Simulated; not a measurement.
Computed results, one entry a study.

## How BeS (F-43m) expands on warming

It takes space group F-43m (No. 216, cubic). The conventional cell has a = 4.917 Å, b = 4.917 Å, c = 4.917 Å, α = 90.00°, β = 90.00°, γ = 90.00°. Nearest to Be lie 4 S at 2.13 Å. Nearest to S lie 4 Be at 2.13 Å. Farther neighbours and most contacts between anions are not listed.

| Quantity | Value |
| --- | --- |
| method | DFT RPBE, scalar-relativistic, plane waves, PAW |
| program | unnamed code |
| settings of one run | cutoff 487.2 eV, 8×8×8 k-mesh, fixed occupations, highest temperature 800 K, 4×4×4 q-mesh |
| cost | 6 runs, 8.6 min in all on 2 threads of Arm Neoverse V1, shared host (the runs of this entry) |
| notes | The database entry behind the starting cell differs from later determinations by our own check (0.1 to 0.3 % short, probably kX units). The program’s warnings: phonon interpolation lacks quadrupole term and thermal expansion settings. |
| settings of these figures | RPBE, 487.2 eV, k 8×8×8, q 4×4×4 |
| volume expansion coefficient at 298 K | 22.32 1e-6/K |
| C_P at 298 K | 18.70 J/mol-atom/K |
| entropy at 298 K | 15.73 J/mol-atom/K |
| isothermal bulk modulus at 298 K | 83.85 GPa |
| Grüneisen parameter at 298 K | 0.9136 |
| volume at 298 K | 15.06 Å³/atom |
| principal linear expansion coefficients at 298 K | 7.44, 7.44, 7.44 1e-6/K |

Near room temperature BeS expands by 22.3 × 10⁻⁶/K in volume by RPBE, with C_P = 18.7 J/(mol K) per mole of atoms and B_T = 83.9 GPa. C_P at room temperature is 75 % of the classical 3R an atom, so the stiffest modes are still partly frozen out.

[Hosts, paths, dates, database ids (printed as entryN), source tags and the programs' standing remarks are cut or masked in the printed files.]

[A step with changed settings may run another functional than the one named; its input shows which.]
